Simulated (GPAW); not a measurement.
InF3 (R-3c), treated twice.

The structure is trigonal, space group R-3c (No. 167). Conventional cell: a = 5.204 Å, b = 5.204 Å, c = 14.723 Å, α = 90.00°, β = 90.00°, γ = 120.00°. In has 6 F at 2.08 Å nearest. F has 2 In at 2.08 Å nearest. Farther neighbours and most contacts between anions are not listed.

```xyz
8
Lattice="2.6021 1.5023 4.9075 -2.6021 1.5023 4.9075 0.0000 -3.0047 4.9075" Properties=species:S:1:pos:R:3 pbc="T T T"
In    0.0000    0.0000    7.3613
In    0.0000    0.0000    0.0000
F    -0.9219    1.4079    6.1344
F     1.6802    0.0945    6.1344
F     0.7583    1.5023    8.5881
F    -1.6802   -0.0945    8.5881
F     0.9219   -1.4079    8.5881
F    -0.7583   -1.5023    6.1344
```

The cell and positions are those that the Materials Project relaxed with its own functionals (PBE, PBE+U or r2SCAN), kept fixed.

The first (GPAW, G0W0 on LDA, PAW, 4×4×4 mesh, 245 bands, screening to 96 eV, Godby-Needs plasmon pole) moved the gap on the mesh from 4.00 eV to 7.43 eV.

Q: What gap does the second give (GPAW, one-shot HSE06 on LDA, PAW, 4×4×4 mesh, static)?

6.56 eV, that is −0.86 eV from the first. A hybrid holds a fixed share of exchange, and no screening is computed.

Wall times in the study that this comes from, which may hold more runs than are used here (GPAW, InF3, 8 atoms, cutoff 600 eV), all on 12 MPI ranks of AMD EPYC 7R43 (Zen 3), shared host:

| run | level | k-mesh | bands | screening cutoff | frequencies | wall time |
| --- | --- | --- | --- | --- | --- | --- |
| SCF | LDA | 6×6×6 | – | – | – | 35 s |
| states at fixed density | LDA | 4×4×4 | 539 | – | – | 2 min |
| G0W0 | LDA | 4×4×4 | 245 | 96 eV | plasmon pole | 11 min |
| hybrid levels | HSE06 on LDA | 4×4×4 | – | – | – | 14 s |

Each time is that of one step. Some steps read the files of earlier runs, which need not all be listed here.

[Paths, hosts, dates, memory and timing lines, banners, echoed tables and standing remarks are left out of the program output.]

[Logs are printed without paths, hosts, clocks, repeated set-up lines and the standing remarks that a program may print on its own settings, such as how far it seeks lower states.]

[Runs of the session that timed out or met a known fault of the program may be left out.]

[Hosts, paths, dates, database ids (printed as entryN), source tags and the programs' standing remarks are cut or masked in the printed files.]
